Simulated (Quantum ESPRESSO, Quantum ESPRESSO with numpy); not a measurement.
# CsI: polar coupling, polarons and model mobilities

Aim: how strongly do carriers in CsI couple to the lattice, and what mobility can be expected?

Method: DFT PBE, scalar-relativistic, plane waves, PseudoDojo norm-conserving pseudopotentials, table sr-pbe-0.4.1-standard, in Quantum ESPRESSO 7.5.

### 1. The structure

It takes space group Pm-3m (No. 221, cubic). The conventional cell has a = 4.567 Å, b = 4.567 Å, c = 4.567 Å, α = 90.00°, β = 90.00°, γ = 90.00°. Cs has 8 I at 3.95 Å nearest. Nearest to I lie 8 Cs at 3.95 Å. Farther neighbours and most contacts between anions are not listed.

### 2. Ground state

The self-consistent density of the unstrained cell, on which its band runs build.

scf.in

```
 &control
    calculation='scf',
    prefix='x',
    outdir='./tmp',
    pseudo_dir='./pseudo',
    tprnfor=.true.,
    tstress=.true.,
 /
 &system
    ibrav=0,
    nat=2,
    ntyp=2,
    ecutwfc=70.0,
    occupations='fixed',
    nbnd=10,
 /
 &electrons
    conv_thr=1.0d-12,
    mixing_beta=0.7,
    electron_maxstep=100,
 /
ATOMIC_SPECIES
 Cs    132.9055  Cs.upf
 I     126.9045  I.upf
CELL_PARAMETERS angstrom
     4.566700000    0.000000000    0.000000000
     0.000000000    4.566700000    0.000000000
     0.000000000    0.000000000    4.566700000
ATOMIC_POSITIONS crystal
 Cs     0.000000000   0.000000000   0.000000000
 I      0.500000000   0.500000000   0.500000000
K_POINTS automatic
 6 6 6 0 0 0
```

On the command line:

```sh
$ OMP_NUM_THREADS=1 mpirun -n 4 pw.x -nk 4 -in scf.in > scf.out
```

Output:

```text
Program PWSCF v.7.5

     This program is part of the open-source Quantum ESPRESSO suite
     for quantum simulation of materials; please cite
         "P. Giannozzi et al., J. Phys.:Condens. Matter 21 395502 (2009);
         "P. Giannozzi et al., J. Phys.:Condens. Matter 29 465901 (2017);
         "P. Giannozzi et al., J. Chem. Phys. 152 154105 (2020);
     in publications or presentations arising from this work. More details at

     Message from routine setup:
[...]
Total force =     0.000000     Total SCF correction =     0.000000

     Computing stress (Cartesian axis) and pressure

          total   stress  (Ry/bohr**3)                   (kbar)     P=        7.37
   0.00005013   0.00000000   0.00000000            7.37        0.00        0.00
   0.00000000   0.00005013   0.00000000            0.00        7.37        0.00
   0.00000000   0.00000000   0.00005013            0.00        0.00        7.37

     Writing all to output data dir ./tmp/x.save/ :
     XML data file, charge density, pseudopotentials, collected wavefunctions

   JOB DONE.
[key lines of the parts left out:]
!    total energy              =     -72.85350001 Ry
convergence has been achieved in  11 iterations
```

The job ended after 9.3 s (4 MPI ranks of Arm Neoverse V1, shared host; peak memory 0.09 GiB; 37 s of CPU time).

Numbers from this step:

```yaml
free_energy: -991.2224 eV
energy_per_atom: -495.6112 eV
volume_per_atom: 47.62 Å³
pressure: 0.737 GPa
gap_on_the_ground_state_mesh: 3.884 eV
```

At this level the gap is 3.88 eV on the k-mesh of the self-consistent run, which can miss the band edges.

### 3. Curvature at the band edges

Central differences along 13 directions give the curvature at each extremum. Two step lengths are used, which the caption names.

bands.in

```
 &control
  verbosity = 'high'
    calculation='bands',
    prefix='x',
    outdir='./tmp',
    pseudo_dir='./pseudo',
 /
 &system
  nbnd = 16
    ibrav=0,
    nat=2,
    ntyp=2,
    ecutwfc=70.0,
    occupations='fixed',
 /
 &electrons
  diago_full_acc = .true.
  diago_thr_init = 1.0d-9
    conv_thr=1.0d-12,
    mixing_beta=0.7,
    electron_maxstep=100,
 /
ATOMIC_SPECIES
 Cs    132.9055  Cs.upf
 I     126.9045  I.upf
CELL_PARAMETERS angstrom
     4.566700000    0.000000000    0.000000000
     0.000000000    4.566700000    0.000000000
     0.000000000    0.000000000    4.566700000
ATOMIC_POSITIONS crystal
 Cs     0.000000000   0.000000000   0.000000000
 I      0.500000000   0.500000000   0.500000000
K_POINTS crystal
 212
   0.000000000  0.000000000  0.000000000 1
   0.005814503  0.000000000  0.000000000 1
   0.000000000  0.005814503  0.000000000 1
   0.000000000  0.000000000  0.005814503 1
   0.004111475  0.004111475  0.000000000 1
   0.004111475 -0.004111475  0.000000000 1
   0.004111475  0.000000000  0.004111475 1
   0.004111475  0.000000000 -0.004111475 1
      [... 204 more points cut here ...]
```

On the command line:

```sh
$ OMP_NUM_THREADS=1 mpirun -n 4 pw.x -nk 4 -in bands.in > bands.out
```

Output:

```text
[banner, memory and clock lines left out]
Program PWSCF v.7.5

     Atomic positions and unit cell read from directory:
     ./tmp/x.save/

     Message from routine setup:
     using ibrav=0 with symmetry is DISCOURAGED, use correct ibrav instead

     G-vector sticks info

     bravais-lattice index     =            0
     lattice parameter (alat)  =       8.6298  a.u.
     unit-cell volume          =     642.6937 (a.u.)^3
     number of atoms/cell      =            2
     number of atomic types    =            2
     number of electrons       =        16.00
[...]
k = 0.0058 0.0000 0.0000 (  6391 PWs)   bands (ev):

   -17.2290  -7.5035  -3.9267  -3.9266  -3.9266   3.0648   3.0655   3.0655
[...]
k = 0.0000 0.0058 0.0000 (  6391 PWs)   bands (ev):

[...]
k = 0.0000 0.0000 0.0058 (  6391 PWs)   bands (ev):

[...]
[... levels at further points cut ...]
          k = 0.0126-0.0126-0.0126 (  6379 PWs)   bands (ev):

   -17.2289  -7.5035  -3.9271  -3.9271  -3.9258   3.0584   3.0634   3.0634
     7.0478   7.3540   7.3540  10.9327  10.9327  10.9464  13.3814  13.3814

     XML data file, pseudopotentials, collected wavefunctions
```

It took 95 s on 4 MPI ranks; peak memory 0.08 GiB.

Numbers from this step:

- gap: 3.884 eV
- least direct gap at the extrema: 3.970 eV

Principal masses from central differences at 0.008 and 0.03 1/Å; none where several bands meet, where no mass tensor could be fitted or where the gap at the point is too small for a parabola; 0.04 and 0.08 1/Å away from Γ, extrapolated to zero step, since the plane-wave count jumps with k. Band extrema:

```
      band  point  k1   k2   k3  valleys in the zone  degeneracy  E - E_VBM (eV)  direct gap there (eV)  m1 (m_e)  m2 (m_e)  m3 (m_e)  DOS mass of one valley (m_e)  conductivity mass (m_e)  non-parabolicity (1/eV)
conduction      Γ   0    0    0                    1           1           3.884                   3.97      0.28      0.28      0.28                          0.28                     0.28                        -
conduction      M   0  0.5  0.5                    3           1           4.258                  4.258     0.377     0.512     0.512                         0.462                    0.458                        -
   valence      M   0  0.5  0.5                    3           1               0                  4.258     0.404      2.83      2.83                          1.48                    0.942                        -
   valence      Γ   0    0    0                    1           3         -0.0858                   3.97         -         -         -                             -                        -                        -
```

The refined gap is 3.884 eV, within a few meV of the value on the ground-state mesh. Spin–orbit coupling is left out, and with these heavy atoms it can move the edges and change the masses.

### 4. Deformation potentials

Levels of different cells share no zero. Differences between bands need none; single edges are taken against the potential at the nuclei and a deep semicore band.

This step: DFT PBE, scalar-relativistic, plane waves, PseudoDojo norm-conserving pseudopotentials, table sr-pbe-0.4.1-standard (Quantum ESPRESSO with numpy post-processing).

Numbers from this step:

```yaml
bulk_modulus: 13.6 GPa
conduction_volume_potential: -1.867 eV, from the deepest semicore band
valence_volume_potential: 1.451 eV, from the deepest semicore band
c11: 25.8 GPa
c12: 7.5 GPa
c44: 6.5 GPa
effective_acoustic_potentials: 1.87 eV, electrons, as the scattering model takes them: the volume part, with a shear part where a uniaxial potential or b and d were obtained; below cubic symmetry the r.m.s. over the strain directions that were run, each counted once
volume_deformation_potential_of_the_gap: -3.318 eV, dE_gap/dlnV
pressure_coefficient_of_the_gap: 244 meV/GPa
```

Central differences at +-0.01; hydro per unit volume strain; trig: xy = yz = xz; mean over a degenerate set; potential at the nuclei: smooth potential under a Gaussian of 0.2 Å, mean over atoms; neither reference gives absolute potentials. Deformation, by row:

```
strain        band  point  kx (Å⁻¹)  ky (Å⁻¹)  kz (Å⁻¹)  dE/d(strain), from the electrostatic potential at the nuclei (eV)  the same from the deepest semicore band (eV)  lowest branch less the mean (eV)  highest branch less the mean (eV)
 hydro  conduction      Γ         0         0         0                                                             -2.792                                        -1.867                                 -                                  -
 hydro  conduction      M         0    -0.688    -0.688                                                              0.616                                         1.541                                 -                                  -
 hydro     valence      M         0    -0.688    -0.688                                                              0.526                                         1.451                                 -                                  -
    zz  conduction      Γ         0         0         0                                                             -2.757                                        -1.835                                 -                                  -
    zz  conduction      M         0    -0.688    -0.688                                                             -0.019                                         0.903                                 -                                  -
    zz  conduction      M    -0.688    -0.688         0                                                              1.894                                         2.816                                 -                                  -
    zz     valence      M         0    -0.688    -0.688                                                              1.937                                         2.859                                 -                                  -
    zz     valence      M    -0.688    -0.688         0                                                              -2.29                                        -1.368                                 -                                  -
  trig  conduction      Γ         0         0         0                                                              0.027                                         0.026                                 -                                  -
  trig  conduction      M         0    -0.688    -0.688                                                             -0.022                                        -0.024                                 -                                  -
  trig     valence      M         0    -0.688    -0.688                                                             -0.006                                        -0.008                                 -                                  -
```

One per cent more volume, by uniform scaling, moves the gap of 3.88 eV by -33 meV.

### 5. Zone-centre phonons and dielectric response

Polar scattering is set by the two dielectric constants and the longitudinal optical modes, which linear response at the zone centre gives.

This step: DFT PBE, scalar-relativistic, plane waves, PseudoDojo norm-conserving pseudopotentials, table sr-pbe-0.4.1-standard (Quantum ESPRESSO 7.5).

ph.in

```
phonons
 &inputph
    prefix='x',
    outdir='./tmp',
    fildyn='g.dyn',
    tr2_ph=1.0d-16,
    epsil=.true.,
 /
0.000000000 0.000000000 0.000000000
```

scf.in is that of step 2.

On the command line:

```sh
$ OMP_NUM_THREADS=1 mpirun -n 4 ph.x -nk 4 -in ph.in > ph.out
```

Output:

```text
[banner, memory and clock lines left out]
Program PHONON v.7.5

     ./tmp/x.save/

     IMPORTANT: XC functional enforced from input :
     Exchange-correlation= PBE
                           (   1   4   3   4   0   0   0)
     Any further DFT definition will be discarded
     Please, verify this is what you really want

     G-vector sticks info

     Reading collected, re-writing distributed wavefunctions in ./tmp/

     Number and degeneracy of irreps per q-point
       N         xq(1)         xq(2)         xq(3)   N irreps
[...]
freq (    1) =       0.021309 [THz] =       0.710798 [cm-1]
     freq (    2) =       0.021309 [THz] =       0.710798 [cm-1]
     freq (    3) =       0.021309 [THz] =       0.710798 [cm-1]
     freq (    4) =       1.708402 [THz] =      56.986161 [cm-1]
     freq (    5) =       1.708402 [THz] =      56.986161 [cm-1]
     freq (    6) =       1.708402 [THz] =      56.986161 [cm-1]
 **************************************************************************

     Mode symmetry, O_h (m-3m)  point group:

     freq (   1-   3) =          0.7  [cm-1]   --> T_1u G_15  G_4- I
     freq (   4-   6) =         57.0  [cm-1]   --> T_1u G_15  G_4- I
```

Run time: 1.9 min. Hardware: 4 MPI ranks; peak memory 0.21 GiB; 7.6 min of CPU time.

This step gave:

- Γ frequencies: 0.71, 0.71, 0.71, 56.99, 56.99, 56.99 cm⁻¹ (negative: imaginary), no sum rule, no LO-TO term
- Γ symmetry: T_1u G_15 G_4- I, T_1u G_15 G_4- I, T_1u G_15 G_4- I, T_1u G_15 G_4- I, T_1u G_15 G_4- I, T_1u G_15 G_4- I

ε∞:

```
3.36 0.00 0.00
0.00 3.36 0.00
0.00 0.00 3.36
```

Born charge (rows field, columns displacement), before the sum rule (e), principal values of the symmetric part by kind of site:

```
atom  atoms with these values    low  middle   high   mean
 Cs1                        1   1.32    1.32   1.32   1.32
  I2                        1  -1.33   -1.33  -1.33  -1.33
```

In full for I2:

```
-1.33  0.00  0.00
 0.00 -1.33  0.00
 0.00  0.00 -1.33
```

Normalised displacements of the dynamical-matrix file; no sum rule. The modes at Γ (shares of kinetic energy by element, %):

```
mode  frequency (cm⁻¹)          symmetry  Cs %  I %
   1               0.7  T_1u G_15 G_4- I    51   49
   2               0.7  T_1u G_15 G_4- I    51   49
   3               0.7  T_1u G_15 G_4- I    51   49
   4              57.0  T_1u G_15 G_4- I    49   51
   5              57.0  T_1u G_15 G_4- I    49   51
   6              57.0  T_1u G_15 G_4- I    49   51
```

Displacements in mode 5 (57.0 cm⁻¹), the largest set to 1:
```
Cs1  0.00  0.00 -0.96
I2   0.00  0.00  1.00
```

The ε∞ is isotropic, 3.36. Mean Born charge (rows field, columns displacement), before the sum rule: Cs1 1.32, I2 -1.33 e.

### 6. dynmat.x

The dynamical matrix is diagonalised with the sum rule, and the modes' dipoles give the ionic part of the static constant.

dynmat.in

```
 &input
    fildyn='g.dyn',
    asr='simple',
    fileig='dynmat.eig',
    lperm=.true.,
 /
```

On the command line:

```sh
$ dynmat.x -in dynmat.in > dynmat.out
```

Output:

```text
[banner, memory and clock lines left out]
Program DYNMAT v.7.5

     Reading Dynamical Matrix from file g.dyn
     ...Force constants read
     ...epsilon and Z* read
     A direction for q was not specified:TO-LO splitting will be absent

     Polarizability (A^3 units)
     multiply by 0.559794 for Clausius-Mossotti correction
        17.879143    0.000000    0.000000
         0.000000   17.879143    0.000000
         0.000000    0.000000   17.879143

     IR activities are in (D/A)^2/amu units

# mode   [cm-1]    [THz]      IR
    1     -0.00   -0.0000    0.0000
    2     -0.00   -0.0000    0.0000
    3     -0.00   -0.0000    0.0000
    4     56.98    1.7083    0.6252
    5     56.98    1.7083    0.6252
    6     56.98    1.7083    0.6252

Electronic dielectric permittivity tensor (relative, adimensional)
[...]
... with zone-center polar mode contributions
[...]
0.000000    7.670796    0.000000
         0.000000    0.000000    7.670796
```

It took 0.47 s on 1 thread; peak memory 0.21 GiB.

This step gave:

```yaml
frequencies: 0, 0, 0, 56.98, 56.98, 56.98 cm⁻¹
```

(Continued in part 2 of 2.)

[Launcher and loader lines and one remark on files are left out of these logs.]

[Logs are printed without paths, hosts, clocks, repeated set-up lines and the standing remarks that a program may print on its own settings, such as how far it seeks lower states.]

[Hosts, paths, dates, database ids (printed as entryN), source tags and the programs' standing remarks are cut or masked in the printed files.]
